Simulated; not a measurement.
## KZnF3: what the settings do to the optical spectrum

Settings are changed, step by step, from a base run on KZnF3.

Method: DFT, PBE, plane-wave PAW, default files, scalar-relativistic, independent-particle optical response without local fields.

### 1. Starting point

The structure is cubic, space group Pm-3m (No. 221). The conventional cell has a = 4.050 Å, b = 4.050 Å, c = 4.050 Å, α = 90.00°, β = 90.00°, γ = 90.00°. Zn has 6 F at 2.02 Å nearest. K has 12 F at 2.86 Å nearest. Nearest to F lie 2 Zn at 2.02 Å and 4 K at 2.86 Å. Farther neighbours and most contacts between anions are not listed.

### 2. Spectrum

The spectrum is a sum over vertical transitions between filled and empty bands at the fixed density, so many empty bands are needed.

Contents of input.yaml:

```yaml
crystal:
  lattice:
    - [4.05, 0.0, 0.0]
    - [0.0, 4.05, 0.0]
    - [0.0, 0.0, 4.05]
  atoms:
    - { symbol: Zn, position: [0.5, 0.5, 0.5] }
    - { symbol: K, position: [0.0, 0.0, 0.0] }
    - { symbol: F, position: [0.5, 0.0, 0.5] }
    - { symbol: F, position: [0.0, 0.5, 0.5] }
    - { symbol: F, position: [0.5, 0.5, 0.0] }
kpoints:
  mp_grid: { grid: [6, 6, 6] }
scf:
  occupations: { method: fixed }
hamiltonian:
  xc: pbe
  pseudopotentials: { kind: paw }
output:
  optics:
    e_range: [0, 25]
    de: 0.05
    sigma: 0.2
    nscf_kmesh: { grid: [6, 6, 6] }
    bands: auto
```

The run is started by

```console
> dft run input.yaml --threads 2 --pin off --max-ram 5120MiB --backend cpu --events-out ev --progress --plain --runs-dir out
```

Numbers of over 12 decimals in the logs are rounded to 6 here.

The log of the run:

```text
[...]
Crystal: 5 atoms, lattice volume = 66.430 Å³
Basis set: ecut = 420 eV, 1309 PW (Γ)
Bands: 26, of which v1, the nominal top of the filled ones, is band 21 counted from 1 (20 counted from 0)
[...]
Space group: Pm-3m (ITA 221), of the structure as read, at distance tolerance 4.1e-5 Å
k-points: 20 of 216
[...]
preconditioner: auto → Resta (q_TF=auto, 2.528 Å⁻¹)  ε∞=3.9  [insulator: Δε(μ)=3.853 eV  Ē_g=17.253 eV  n_scr=18 (ndim 8)  ℏωp=29.5 eV  f_vac=0.047  ε∞_Penn≈3.9]
[...]
SCF 1 converged in 10 iterations: F = -7286.257348 eV  dr2 = 2.22e-13
[...]
SCF converged after 10 iterations
Free energy (F): -7286.257348 eV
[...]
Fermi energy:    4.220947 eV
[...]
(head of the table of spectra)
# eps_inf(xx yy zz) = 2.467138 2.467138 2.467138
# eps_inf_bands = all
# eps_inf_summed_bands(xx yy zz) = 2.431136 2.431136 2.431136
# eps_inf_completed(xx yy zz) = 2.467138 2.467138 2.467138
# k_sum = mesh_cells
# eps2_relative_error = 0.0003
# eps_inf_relative_error = 0.0039
# f_sum_n_eff(xx yy zz) = 25.941945 25.941945 25.941945 of n_electrons = 42.000000
# f_sum_n_eff_momentum_only(xx yy zz) = 20.608071 20.608071 20.608071
# n_bands = 95
# n_bands_set_by = photon_energy
# valid_up_to_ev = 56.373746
# evaluated_top_ev = 87.900000
# all_electron_strengths = true
# band_completion = completed
# lanczos_steps = 5
# wanted_up_to_ev = 38.383340
# change_inside_cells = 0.0002 (estimated)
```

Wall time 33 s (2 threads of Arm Neoverse V2, shared host); peak memory 0.73 GiB.

This step gave:

| Quantity | Value |
| --- | --- |
| electronic dielectric constant ε∞, mean over x, y and z (by symmetry where fewer were run) | 2.467 |
| absorption onset, first axis (α over 10⁴ cm⁻¹, or the direct gap if that lies higher) | 5.689 eV |
| main peak of Im epsilon, first axis | 21.71 eV |
| least direct gap on the mesh | 5.689 eV |
| bands summed | 95 |
| spectra valid up to | 56.3737 eV |
| program's estimate of the k-sum error in Im epsilon | 0.03 % |
| electrons in the f-sum | 25.94 |

The Im ε, any direction has structure finer than the step of the table below, so its rows give means over 0.5 eV, whole bins alone (the curve runs from 0 to 25 eV). Peaks (eV: height): 7.80: 1.66, 11.10: 1.92, 13.05: 2.53, 15.30: 2.09, 21.70: 5.55, 23.20: 1.61.

Table of Im ε, any direction by photon energy; means over each step:

```csv
photon energy (eV),"Im ε, any direction"
5.0,1.4e-5
5.5,0.0542
6.0,0.528
6.5,0.928
7.0,1.19
7.5,1.45
8.0,1.42
8.5,1.24
9.0,0.981
9.5,0.910
10.0,0.916
10.5,1.19
11.0,1.81
11.5,1.52
12.0,0.853
12.5,0.980
13.0,2.16
13.5,1.70
14.0,1.41
14.5,1.21
15.0,1.71
15.5,1.85
16.0,1.51
16.5,1.49
17.0,1.42
17.5,1.06
18.0,0.872
18.5,0.959
19.0,0.912
19.5,1.56
20.0,2.14
20.5,1.93
21.0,2.05
21.5,4.20
22.0,3.55
22.5,1.06
23.0,1.22
23.5,1.37
24.0,1.14
24.5,0.732
```

### 3. A changed input

In this try the input is made faulty on purpose, to show what that does.

Edit input.yaml of step 2 so:

```diff
@@ -15,2 +15,3 @@
   occupations: { method: fixed }
+  max_iter: 60
 hamiltonian:
@@ -25 +26,2 @@
     bands: auto
+    scheme: lorentzian
```

The log of the run:

```text
Error: YAML parse error: error: line 27 column 5: unknown variant `lorentzian`, expected one of fermi_dirac, gaussian, methfessel_paxton
  --> <input>:27:5
   |
25 |     nscf_kmesh: { grid: [6, 6, 6] }
26 |     bands: auto
27 |     scheme: lorentzian
   |     ^ unknown variant `lorentzian`, expected one of fermi_dirac, gaussian, methfessel_paxton
```

It took 0.01 s on 2 threads; peak memory 0.09 GiB.

The run ended with an error.

The program's message: “Error: YAML parse error: error: line 27 column 5: unknown variant `lorentzian`, expected one of fermi_dirac, gaussian, methfessel_paxton”

The change that led to it: output.optics.scheme = "lorentzian".

The cure is to go back to the base run's input.

### 4. Settings drawn wide

A setting or two is moved away from the usual value to see whether the spectrum cares.

Edit input.yaml of step 3 so:

```diff
@@ -14,4 +14,3 @@
 scf:
-  occupations: { method: fixed }
-  max_iter: 60
+  occupations: { method: tetrahedron }
 hamiltonian:
@@ -26,2 +25 @@
     bands: auto
-    scheme: lorentzian
```

The log of the run:

```text
[...]
Crystal: 5 atoms, lattice volume = 66.430 Å³
Basis set: ecut = 420 eV, 1309 PW (Γ)
Bands: 26, of which v1, the nominal top of the filled ones, is band 21 counted from 1 (20 counted from 0)
[...]
k-points: 20 of 216
[...]
SCF 1 converged in 10 iterations: F = -7286.257348 eV  dr2 = 1.54e-12
[...]
SCF converged after 10 iterations
[...]
Free energy (F): -7286.257348 eV
[...]
Fermi energy:    4.220947 eV
[...]
(head of the table of spectra)
# eps_inf(xx yy zz) = 2.467138 2.467138 2.467138
# eps_inf_bands = all
# eps_inf_summed_bands(xx yy zz) = 2.431136 2.431136 2.431136
# eps_inf_completed(xx yy zz) = 2.467138 2.467138 2.467138
# k_sum = mesh_cells
# eps2_relative_error = 0.0003
# eps_inf_relative_error = 0.0039
# f_sum_n_eff(xx yy zz) = 25.941944 25.941944 25.941944 of n_electrons = 42.000000
# f_sum_n_eff_momentum_only(xx yy zz) = 20.608071 20.608071 20.608071
# n_bands = 95
# n_bands_set_by = photon_energy
# valid_up_to_ev = 56.373746
# evaluated_top_ev = 87.900000
# all_electron_strengths = true
# band_completion = completed
# lanczos_steps = 5
# wanted_up_to_ev = 38.383340
# change_inside_cells = 0.0002 (estimated)
```

Run time: 33 s. Hardware: 2 threads; peak memory 0.73 GiB.

The Im ε has structure finer than the step of the table below, so its rows give means over 1 eV, whole bins alone (the curve runs from 0 to 25 eV). Peaks (eV: height): base run 7.8: 1.66, 11.1: 1.92, 13.1: 2.53, 15.3: 2.09, 21.7: 5.55, 23.2: 1.61; settings drawn wide 7.8: 1.66, 11.1: 1.92, 13.1: 2.53, 15.3: 2.09, 21.7: 5.55, 23.2: 1.61.

The runs together. Table of Im ε by photon energy; means over each step:

```csv
photon energy (eV),base run,settings drawn wide
4,0,0
5,0.00133,0.00133
6,0.502,0.502
7,1.19,1.19
8,1.38,1.38
9,1.04,1.04
10,0.961,0.961
11,1.66,1.66
12,0.970,0.970
13,1.81,1.81
14,1.41,1.41
15,1.67,1.67
16,1.56,1.56
17,1.37,1.37
18,0.921,0.921
19,1.01,1.01
20,2.04,2.04
21,2.29,2.29
22,3.37,3.37
23,1.19,1.19
24,1.09,1.09
```

ε∞ stays at 2.47, the least direct gap stays at 5.69 eV, the onset stays at 5.69 eV and the main peak stays at 21.7 eV, at about the same cost.

### 5. Settings drawn wide

The geometry of step 2 again, with the dispersion term changed.

Edit input.yaml of step 4 so:

```diff
@@ -14,3 +14,3 @@
 scf:
-  occupations: { method: tetrahedron }
+  occupations: { method: fixed }
 hamiltonian:
@@ -18,2 +18,3 @@
   pseudopotentials: { kind: paw }
+  dispersion: d4
 output:
```

The log of the run:

```text
[...]
Crystal: 5 atoms, lattice volume = 66.430 Å³
Basis set: ecut = 420 eV, 1309 PW (Γ)
Bands: 26, of which v1, the nominal top of the filled ones, is band 21 counted from 1 (20 counted from 0)
[...]
k-points: 20 of 216
[...]
SCF 1 converged in 10 iterations: F = -7286.817337 eV  dr2 = 2.22e-13
[...]
SCF converged after 10 iterations
Free energy (F): -7286.817337 eV
[...]
Fermi energy:    4.220947 eV
[...]
(head of the table of spectra)
# eps_inf(xx yy zz) = 2.467138 2.467138 2.467138
# eps_inf_bands = all
# eps_inf_summed_bands(xx yy zz) = 2.431136 2.431136 2.431136
# eps_inf_completed(xx yy zz) = 2.467138 2.467138 2.467138
# k_sum = mesh_cells
# eps2_relative_error = 0.0003
# eps_inf_relative_error = 0.0039
# f_sum_n_eff(xx yy zz) = 25.941945 25.941945 25.941945 of n_electrons = 42.000000
# f_sum_n_eff_momentum_only(xx yy zz) = 20.608071 20.608071 20.608071
# n_bands = 95
# n_bands_set_by = photon_energy
# valid_up_to_ev = 56.373746
# evaluated_top_ev = 87.900000
# all_electron_strengths = true
# band_completion = completed
# lanczos_steps = 5
# wanted_up_to_ev = 38.383340
# change_inside_cells = 0.0002 (estimated)
```

The job ended after 33 s (2 threads; peak memory 0.73 GiB; 65 s of CPU time).

The Im ε has structure finer than the step of the table below, so its rows give means over 0.5 eV, whole bins alone (the curve runs from 0 to 25 eV). Peaks (eV: height): base run 7.80: 1.66, 11.10: 1.92, 13.05: 2.53, 15.30: 2.09, 21.70: 5.55, 23.20: 1.61; settings drawn wide 7.80: 1.66, 11.10: 1.92, 13.05: 2.53, 15.30: 2.09, 21.70: 5.55, 23.20: 1.61.

The runs together. Table of Im ε by photon energy; means over each step:

```csv
photon energy (eV),base run,settings drawn wide
5.0,1.4e-5,1.4e-5
5.5,0.0542,0.0542
6.0,0.528,0.528
6.5,0.928,0.928
7.0,1.19,1.19
7.5,1.45,1.45
8.0,1.42,1.42
8.5,1.24,1.24
9.0,0.981,0.981
9.5,0.910,0.910
10.0,0.916,0.916
10.5,1.19,1.19
11.0,1.81,1.81
11.5,1.52,1.52
12.0,0.853,0.853
12.5,0.980,0.980
13.0,2.16,2.16
13.5,1.70,1.70
14.0,1.41,1.41
14.5,1.21,1.21
15.0,1.71,1.71
15.5,1.85,1.85
16.0,1.51,1.51
16.5,1.49,1.49
17.0,1.42,1.42
17.5,1.06,1.06
18.0,0.872,0.872
18.5,0.959,0.959
19.0,0.912,0.912
19.5,1.56,1.56
20.0,2.14,2.14
20.5,1.93,1.93
21.0,2.05,2.05
21.5,4.20,4.20
22.0,3.55,3.55
22.5,1.06,1.06
23.0,1.22,1.22
23.5,1.37,1.37
24.0,1.14,1.14
24.5,0.732,0.732
```

ε∞ stays at 2.47, the least direct gap stays at 5.69 eV, the onset stays at 5.69 eV and the main peak stays at 21.7 eV, at about the same cost.

### 6. The ladder

Missteps, static runs and runs along another axis are left out of this table.

Times are for 2 threads of Arm Neoverse V2, shared host. The runs compared:

```
no.                  run  electronic dielectric constant ε∞, mean over x, y and z (by symmetry where fewer were run)  absorption onset, first axis (α over 10⁴ cm⁻¹, or the direct gap if that lies higher) (eV)  main peak of Im epsilon, first axis (eV)  time  memory (GiB)
  1             spectrum                                                                                       2.467                                                                                       5.689                                     21.71  33 s          0.73
  2  settings drawn wide                                                                                       2.467                                                                                       5.689                                     21.71  33 s          0.73
  3  settings drawn wide                                                                                       2.467                                                                                       5.689                                     21.71  33 s          0.73
```

### 7. Outcome

```
electronic dielectric constant ε∞, mean over x, y and z (by symmetry where fewer were run) (independent particles) : 2.47
absorption onset, first axis (α over 10⁴ cm⁻¹, or the direct gap if that lies higher)                              : 5.69 eV
main peak of Im epsilon, first axis                                                                                : 21.7 eV
```

What this shows: ε∞ changes by under 1 % in “settings drawn wide” and “settings drawn wide”. Lines 0.2 eV wide carry a tail of absorption under the direct gap, past the threshold already at 5.59 eV. Excitons and phonon-assisted transitions are missing, and so are local fields; PBE gaps are as a rule too small, which pulls the onset down and ε∞ up. In the base run ε includes the program's bounded estimate of what the bands above those summed add.

[Logs are printed without paths, hosts, clocks, repeated set-up lines and the standing remarks that a program may print on its own settings, such as how far it seeks lower states.]

[Hosts, paths, dates, database ids (printed as entryN), source tags and the programs' standing remarks are cut or masked in the printed files.]
